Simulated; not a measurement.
# Zone-boundary phonon frequencies of palladium at X from its elastic constants

I have a phonon calculation for fcc palladium and want to know whether its frequencies at X make sense. The elastic constants come from a separate calculation, on strained cells or from the strain response. They fix the slope of the acoustic branches at long wavelength. If each atomic plane along [100] is coupled only to its two neighbours, they also fix where those branches end.

## Planes on a chain

In a wave along [100] every (100) plane moves as a rigid sheet. The fourfold axis keeps the longitudinal motion apart from the two transverse ones, which are degenerate. Each polarisation is therefore a linear chain, with displacement $u_j$ of plane $j$ and a spring $K$ per atom between neighbouring planes. This $K$ collects all the bonds from one atom to the next plane. For small displacements

$$M\ddot u_j = K\,(u_{j+1}+u_{j-1}-2u_j),\qquad M\omega^2 = 4K\sin^2\!\frac{qd}{2}.$$

Dropping the springs to more distant planes is the one serious approximation here.

To get $K$, I strain the crystal uniformly by $\varepsilon$. Each spring changes by $\varepsilon d$ and acts over an area $v/d$ per atom, where $v$ is the atomic volume. The stress is then $K\varepsilon d^2/v$, so

$$C=\frac{Kd^2}{v}.$$

For the longitudinal wave $C$ is $C_{11}$, for the transverse ones $C_{44}$. The point X lies at $q=2\pi/a=\pi/d$, where

$$\omega = 2\sqrt{\frac{K}{M}}=\frac{2v_s}{d},$$

with $v_s$ the sound velocity. A straight Debye line would reach $\pi v_s/d$, too high for this chain by a factor $\pi/2$.

| quantity | symbol | value | unit | origin |
| --- | --- | --- | --- | --- |
| elastic constant C₁₁, ions relaxed, 0 K | $C_{11}$ | 204.4 | GPa | computed [1] |
| elastic constant C₁₂, ions relaxed, 0 K | $C_{12}$ | 145.5 | GPa | computed [1] |
| elastic constant C₄₄, ions relaxed, 0 K | $C_{44}$ | 77.59 | GPa | computed [1] |
| cubic lattice constant | $a$ | 3.9482 | Å | computed [1] |
| mass of Pd | $M$ | 106.42 | u | tabulated atomic mass (natural abundance) |

[1] Computed: unnamed code, DFT PBE, scalar-relativistic, plane waves, PAW; PAW set soft_1.

Constants: $u$ = 1.6605×10⁻²⁷ kg; $c$ = 2.9979×10⁸ m/s.

## Longitudinal mode

The plane spacing and the atomic volume are

$$d=\frac{a}{2}=\frac{3.9482}{2}\ \text{Å}=1.974\ \text{Å},\qquad v=\frac{a^3}{4}=\frac{3.9482^3}{4}\ \text{Å}^3=15.39\ \text{Å}^3.$$

The atomic mass is $M=106.42\times1.6605\times10^{-27}\ \text{kg}=1.767\times10^{-25}\ \text{kg}$. With $C_L=C_{11}=204.4$ GPa the spring is

$$K_L=\frac{C_Lv}{d^2}=\frac{204.4\times10^{9}\times15.39\times10^{-30}}{(1.974\times10^{-10})^2}\ \text{N/m}=80.73\ \text{N/m}.$$

The frequency at X follows, first as an angular frequency and then as a wavenumber:

$$\omega_L=2\sqrt{\frac{80.73}{1.767\times10^{-25}}}\ \text{s}^{-1}=4.275\times10^{13}\ \text{s}^{-1},$$

$$\tilde\nu_L=\frac{\omega_L}{2\pi c\times100}=\frac{4.275\times10^{13}}{1.884\times10^{11}}\ \text{cm}^{-1}=226.9\ \text{cm}^{-1}.$$

The factor 100 turns m⁻¹ into cm⁻¹. As a check on the powers of ten I take the route through the sound velocity, with $\rho=M/v$:

$$v_L=\sqrt{\frac{C_L}{\rho}}=\sqrt{\frac{204.4\times10^{9}\times15.39\times10^{-30}}{1.767\times10^{-25}}}\ \text{m/s}=4219\ \text{m/s}.$$

This is a reasonable speed for sound in a metal, and $2v_L/d$ returns the same $4.275\times10^{13}\ \text{s}^{-1}$.

## Transverse modes

Only the modulus changes:

$$K_T=\frac{C_{44}v}{d^2}=\frac{77.59\times10^{9}\times15.39\times10^{-30}}{(1.974\times10^{-10})^2}\ \text{N/m}=30.64\ \text{N/m},$$

$$\tilde\nu_T=\frac{2}{1.884\times10^{11}}\sqrt{\frac{30.64}{1.767\times10^{-25}}}\ \text{cm}^{-1}=139.8\ \text{cm}^{-1}.$$

## Against the phonon calculation

The reference is a linear-response calculation made directly at X, with the same functional and the same PAW set as the elastic constants. The degenerate pair is transverse and the single mode longitudinal.

All computed frequencies at X (computed: unnamed code, DFT PBE, scalar-relativistic, plane waves, PAW; PAW set soft_1):

| mode | frequency (cm⁻¹) |
| --- | --- |
| 1 | 146.4 |
| 2 | 146.4 |
| 3 | 208.6 |

The runs behind the computed values (settings):

| task | program | k mesh | q mesh or supercell | cutoff | occupations | volume an atom (Å³) | gap on the mesh (eV) |
| --- | --- | --- | --- | --- | --- | --- | --- |
| elastic | unnamed code | 22×22×22 | none | 420 eV | fermi-dirac 0.15 eV | 15.387 | none |
| phonons by linear response | unnamed code | 24×24×24 | 8×8×8 | 420 eV | methfessel-paxton 0.2 eV | 15.344 | none |

| quantity | by hand | reference | unit | hand value less reference |
| --- | --- | --- | --- | --- |
| longitudinal mode at X, against the phonon calculation at that wavevector | 226.9 | 208.6 (a) | cm⁻¹ | +18 (+8.8 %) |
| transverse mode at X, against the phonon calculation at that wavevector | 139.8 | 146.4 (a) | cm⁻¹ | −6.6 (−4.5 %) |

(a) Full calculation, as in [1].

The nearest-plane chain places both branches within ten percent, so the phonon frequencies pass as sensible. The misses have opposite signs, however, and I want to know why.

The numerical inputs come first. Frequency goes as the square root of the modulus, so an error of a few percent in an elastic constant moves it by half as much. To remove the misses, $C_{11}$ would have to be about 15% lower and $C_{44}$ about 10% higher. The phonon calculation speaks against the first: its own longitudinal branch starts with nearly the slope that $C_{11}$ implies. For the second, it asks for a lower modulus, not a higher one: its own transverse branch starts about 15% less steeply than $C_{44}$ implies. With that slope the chain would end roughly 20% too low at X. The two calculations therefore disagree on the transverse slope, and the small transverse miss flatters the chain, but its sign stands. The phonon run also used a volume about 0.3% smaller, which should raise its frequencies by only about half a percent. The two runs differ in k mesh and occupations as well, and the phonon slopes are read from interpolated branches. The label "0 K" on the elastic constants holds for the ions only: the electrons were given a Fermi–Dirac width of 0.15 eV, which is far from a cold electron gas. This comparison cannot tell how much of the disagreement over the transverse slope comes from these differences.

That leaves the range of the coupling. A spring $K_n$ to the $n$-th plane adds $4K_n\sin^2(nqd/2)$ to $M\omega^2$. At long wavelength it counts $n^2$ times, but at X it counts once for odd $n$ and not at all for even $n$. An estimate that is too high thus points to further springs that are positive on balance, and one that is too low to negative ones.

Each miss, however, fixes only one weighted sum over the distant springs. In what the chain counts too much at X, the spring $K_n$ enters with the weight $n^2$ for even $n$ and $n^2-1$ for odd $n$. For the longitudinal mode this sum is positive, and it stays positive if the slightly lower slope of the phonon run's own branch is used.

One sum cannot say which planes are responsible. A spring to the fourth plane weighs four times as much as an equally strong one to the second, so a weak spring to a distant plane can do the work of a stronger one nearby. The elastic constants do not settle it either. With central pair forces alone, a crystal of this symmetry at zero pressure would have $C_{12}=C_{44}$. Here $C_{12}-C_{44}=67.9$ GPa, so such forces are not the whole story in palladium, but the difference does not tell how far the coupling between planes reaches.

The point halfway to X would help to separate these cases, because there a second-plane spring acts in full and a fourth-plane spring not at all. The q mesh of the phonon run includes that point, but its frequencies there are left out of this comparison, so the planes behind the longitudinal miss remain open. For the transverse modes the sum is negative. The force constants of the full calculation do contain negative springs: averaged over direction, the spring between atoms at twice the nearest-neighbour distance is negative, and some of these pairs lie two planes apart. That is compatible with the sign of the transverse miss but does not prove its origin, because an average over direction does not separate the polarisations. So the phonon frequencies at X do make sense in size. For palladium I would trust the chain to about ten percent for the longitudinal mode and only to about twenty for the transverse ones.

Measured cost of this study's runs, whether or not they are used above (PBE, Pd, 1 atom, cutoff 420 eV), on shared hosts:

| run | k-mesh | q-mesh | dense mesh | hardware | wall time |
| --- | --- | --- | --- | --- | --- |
| cell relaxation | 14×14×14 | – | – | 1 × NVIDIA GB200 (shared by up to 2 runs) with 16 threads of Arm Neoverse V2 | 3 s |
| DFPT phonons and electron-phonon coupling | 24×24×24 | 8×8×8 | 44×44×44 | 1 × NVIDIA GB200 (shared by up to 2 runs) with 16 threads of Arm Neoverse V2 | 7.9 min |
| cell relaxation | 22×22×22 | – | – | 4 threads of Intel Xeon at 2.70GHz | 5.2 s |
| elastic constants | 22×22×22 | – | – | 4 threads of Intel Xeon at 2.70GHz | 31 s |

[Starting structures of one or more of these runs were taken from the Crystallography Open Database.]
